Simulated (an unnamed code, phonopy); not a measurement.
# Be2C (Fm-3m): phonons against volume, part 4 of 4

Aim: how the vibrations of Be2C shift with volume, and the expansion that follows.

Experimental results on record:
- heat capacity C_P per formula unit 43.3 J/mol/K near room temperature (given in “High-Throughput Prediction of Finite-Temperature Properties using the Quasi-Harmonic Approximation”, 2016, arXiv:1603.06924)

unnamed code; DFT LDA, scalar-relativistic, plane waves, PAW.

So far. Step 15 (Single point at a scaled cell, V/V0 1.05): The run ends at a pressure of -9.71 GPa. Step 16 (Lattice dynamics at this volume, V/V0 1.05): No mode is imaginary beyond numerical noise at the solved wavevectors. The highest zone-centre mode (no LO–TO term) moved by -5.7 % for a volume change of +5.0 %.

The database entry behind the starting cell differs from later determinations by our own check (0.1 to 0.3 % short, probably kX units), so it need not match the best structure at ambient conditions.

### Step 17. Mode Grüneisen parameters (continued)

Table of mean mode Grueneisen parameter by wavenumber:

| wavenumber (cm⁻¹) | mean mode Grueneisen parameter |
| --- | --- |
| 16 | - |
| 50 | - |
| 83 | 1.01 |
| 116 | 1.07 |
| 149 | 1.19 |
| 182 | 0.985 |
| 215 | 1.2 |
| 248 | 1.08 |
| 281 | 1.1 |
| 314 | 1.13 |
| 347 | 1.14 |
| 380 | 1.21 |
| 413 | 1.44 |
| 446 | 1.23 |
| 479 | 1.3 |
| 512 | 1.34 |
| 545 | 1.29 |
| 578 | 1.23 |
| 611 | 1.15 |
| 644 | 1.11 |
| 677 | 1.32 |
| 710 | 1.47 |
| 743 | 1.35 |
| 776 | 1.17 |
| 809 | 1.05 |
| 842 | 0.99 |
| 875 | 1 |
| 908 | 0.973 |
| 941 | 0.973 |
| 974 | 0.957 |

Volume series, by row:

| V/V0 | V (Å³/atom) | pressure (GPa) | E - E0 (meV/atom) | gap (eV) | zero-point energy (meV/atom) | lowest on the path (cm⁻¹) | highest at Gamma without the LO-TO term (cm⁻¹) |
| --- | --- | --- | --- | --- | --- | --- | --- |
| 0.97 | 6.286 | 6.96 | 4.141 | 1.221 | 123.4 | 0 | 748.5 |
| 0.985 | 6.383 | 3.365 | 1.013 | 1.213 | 121.2 | 0 | 735.1 |
| 1 | 6.48 | 0.004 | 0 | 1.205 | 118.9 | 0 | 722.1 |
| 1.015 | 6.577 | -3.14 | 0.971 | 1.199 | 116.8 | 0 | 709.4 |
| 1.03 | 6.674 | -6.081 | 3.78 | 1.191 | 114.6 | 0 | 697 |
| 1.05 | 6.804 | -9.705 | 10.17 | 1.182 | 111.8 | 0 | 681 |

Optical frequency at Gamma without the LO-TO term against V/V0:

| V/V0 | mode 4 (cm⁻¹) | mode 7 (cm⁻¹) |
| --- | --- | --- |
| 0.9700 | 710 | 748 |
| 0.9850 | 692 | 735 |
| 1.0000 | 674 | 722 |
| 1.0150 | 657 | 709 |
| 1.0300 | 639 | 697 |
| 1.0500 | 617 | 681 |

Grüneisen at points, by row:

| point | branch | frequency (cm⁻¹) | mode Grüneisen parameter |
| --- | --- | --- | --- |
| Γ | 4 | 674.1 | 1.75 |
| Γ | 6 | 722.1 | 1.19 |
| Γ | 9 | 963.8 | 1.05 |
| X | 1 | 426.9 | 1.77 |
| X | 3 | 446.2 | 1.63 |
| X | 4 | 627 | 0.78 |
| X | 6 | 756.2 | 1.6 |
| X | 8 | 802.5 | 1.08 |
| X | 9 | 977.9 | 0.81 |
| U | 1 | 432.3 | 1.66 |
| U | 2 | 471.5 | 1.63 |
| U | 3 | 511.8 | 1.49 |
| U | 4 | 594.5 | 0.71 |
| U | 5 | 723.9 | 1.53 |
| U | 6 | 737.9 | 0.79 |
| U | 7 | 746.2 | 1.65 |
| U | 8 | 780.4 | 1.11 |
| U | 9 | 905 | 0.93 |
| K | 1 | 432.3 | 1.66 |
| K | 2 | 471.5 | 1.63 |
| K | 3 | 511.8 | 1.49 |
| K | 4 | 594.5 | 0.71 |
| K | 5 | 723.9 | 1.53 |
| K | 6 | 737.9 | 0.79 |
| K | 7 | 746.2 | 1.65 |
| K | 8 | 780.4 | 1.11 |
| K | 9 | 905 | 0.93 |
| L | 1 | 431.6 | 0.57 |
| L | 3 | 627.1 | 1.27 |
| L | 5 | 652.4 | 1.53 |
| L | 6 | 700.9 | 1.79 |
| L | 8 | 817.2 | 0.84 |
| L | 9 | 820.9 | 0.91 |
| W | 1 | 411.4 | 1.82 |
| W | 2 | 467.2 | 1.58 |
| W | 3 | 601.3 | 1.17 |
| W | 5 | 674.3 | 1.14 |
| W | 6 | 750.3 | 1.26 |
| W | 8 | 831.5 | 1.17 |
| W | 9 | 845.6 | 0.95 |

### Step 18. Quasi-harmonic fit by phonopy

This step gave:

| Property | Result |
| --- | --- |
| volume expansion coefficient at 300 K | 19.94 1e-6/K |
| isothermal bulk modulus at 300 K | 205.6 GPa |
| C_P at 300 K | 12.71 J/mol-atom/K |
| Grüneisen parameter at 300 K | 1.291 |

Table of energy (each curve on its own zero) by volume; values in meV/atom:

| volume (Å³/atom) | static | F at 0 K | F at 300 K | F at 1300 K |
| --- | --- | --- | --- | --- |
| 6.286 | 4.14 | 9.8 | 10.4 | 20.9 |
| 6.383 | 1.01 | 4.39 | 4.8 | 11.2 |
| 6.480 | 0 | 1.15 | 1.31 | 3.64 |
| 6.577 | 0.97 | -0.07 | -0.16 | -1.95 |
| 6.674 | 3.78 | 0.6 | 0.23 | -5.71 |
| 6.804 | 10.2 | 4.2 | 3.45 | -8.07 |

Phonopy-qha, vinet fit of F(V) at each temperature; no electronic free energy. Qha vinet, by row:

| T (K) | fitted volume (Å³/atom) | alpha_V (1e-6/K) | B_T (GPa) | C_P (J/mol-atom/K) | Grueneisen |
| --- | --- | --- | --- | --- | --- |
| 100 | 6.59 | 1.54 | 208.5 | 0.945 | 1.367 |
| 150 | 6.591 | 5.32 | 208.2 | 3.359 | 1.308 |
| 200 | 6.594 | 10.45 | 207.6 | 6.642 | 1.296 |
| 250 | 6.598 | 15.53 | 206.7 | 9.9 | 1.293 |
| 300 | 6.604 | 19.94 | 205.6 | 12.71 | 1.291 |
| 350 | 6.612 | 23.57 | 204.3 | 15.01 | 1.29 |
| 400 | 6.62 | 26.5 | 203 | 16.85 | 1.29 |
| 450 | 6.629 | 28.88 | 201.6 | 18.31 | 1.29 |
| 500 | 6.639 | 30.83 | 200.2 | 19.49 | 1.291 |
| 550 | 6.649 | 32.47 | 198.7 | 20.45 | 1.292 |
| 600 | 6.66 | 33.85 | 197.1 | 21.24 | 1.294 |
| 650 | 6.672 | 35.05 | 195.6 | 21.89 | 1.295 |
| 700 | 6.684 | 36.11 | 194 | 22.45 | 1.297 |
| 750 | 6.696 | 37.05 | 192.4 | 22.93 | 1.3 |
| 800 | 6.709 | 37.91 | 190.8 | 23.34 | 1.302 |
| 850 | 6.721 | 38.71 | 189.2 | 23.7 | 1.304 |
| 900 | 6.735 | 39.45 | 187.6 | 24.03 | 1.307 |

Table of volume expansion coefficient, phonopy-qha, Vinet by temperature:

| temperature (K) | volume expansion coefficient, phonopy-qha, Vinet (1e-6/K) |
| --- | --- |
| 75 | 0.56 |
| 100 | 1.54 |
| 125 | 3.16 |
| 150 | 5.32 |
| 175 | 7.82 |
| 200 | 10.4 |
| 225 | 13.1 |
| 250 | 15.5 |
| 275 | 17.8 |
| 300 | 19.9 |
| 325 | 21.9 |
| 350 | 23.6 |
| 375 | 25.1 |
| 400 | 26.5 |
| 425 | 27.8 |
| 450 | 28.9 |
| 475 | 29.9 |
| 500 | 30.8 |
| 525 | 31.7 |
| 550 | 32.5 |
| 575 | 33.2 |
| 600 | 33.9 |
| 625 | 34.5 |
| 650 | 35.0 |
| 675 | 35.6 |
| 700 | 36.1 |
| 725 | 36.6 |
| 750 | 37.0 |
| 775 | 37.5 |
| 800 | 37.9 |
| 825 | 38.3 |
| 850 | 38.7 |
| 875 | 39.1 |
| 900 | 39.5 |

The fit gives a volume expansion of 19.9 × 10⁻⁶/K at 300 K.

### Step 19. Results

* volume expansion coefficient at 300 K: 19.94 1e-6/K
* isothermal bulk modulus at 300 K: 205.6 GPa
* C_P at 300 K: 12.71 J/mol-atom/K
* Grüneisen parameter at 300 K: 1.291
* mean mode Grüneisen parameter at 300 K: 1.26

What this shows: Near room temperature Be2C expands by 19.9 × 10⁻⁶/K in volume by LDA, with C_P = 12.7 J/(mol K) per mole of atoms and B_T = 206 GPa. The table stops at 900 K because beyond it the fitted volume comes within 1 % of the largest computed cell, where the fit loses its support. C_P at room temperature is 51 % of the classical 3R an atom, so the stiffest modes are still partly frozen out. A measured heat capacity per formula unit near room temperature is 43.3 J/mol/K (arXiv:1603.06924); the calculated 38.1 J/mol/K differs by -12 %. The heat-capacity-weighted Grüneisen parameter goes from 1.09 at 50 K to 1.25 at 800 K. Weighting γ by the density of states and each mode's heat capacity at 300 K, modes below 330 cm⁻¹ give about 5 % of the sum of γC that drives the expansion, those up to 660 cm⁻¹ 54 % and the rest 41 %. Among the labelled points γ is largest for branch 1 at W (411 cm⁻¹, 1.8) and smallest for branch 1 at L (432 cm⁻¹, 0.57). The interpolation has no quadrupole term, so branches near the zone centre are less sure, since this crystal has sites that are not centres of inversion. The PAW files were made for PBE and are used here under another functional, for which the program regenerates the frozen cores.

Measured cost of this study's runs, whether or not they are used above (unnamed code, LDA, Be2C, 3 atoms, cutoff 420 eV), all on 4 threads of Arm Neoverse V1, shared host:

| run | k-mesh | q-mesh | runs | wall time |
| --- | --- | --- | --- | --- |
| SCF | 8×8×8 | – | 1 | 0.3 s |
| cell relaxation | 8×8×8 | – | 1 | 0.95 s |
| cell relaxation | 12×12×12 | – | 2 | 0.81 to 1.4 s each |
| DFPT phonons | 12×12×12 | 4×4×4 | 6 | 52 to 60 s each |
| SCF | 12×12×12 | – | 5 | 0.41 to 0.99 s each |

[Hosts, paths, dates, database ids (printed as entryN), source tags and the programs' standing remarks are cut or masked in the printed files.]

[A step with changed settings may run another functional than the one named; its input shows which.]

[Of the runs on displaced cells, only some may be shown.]
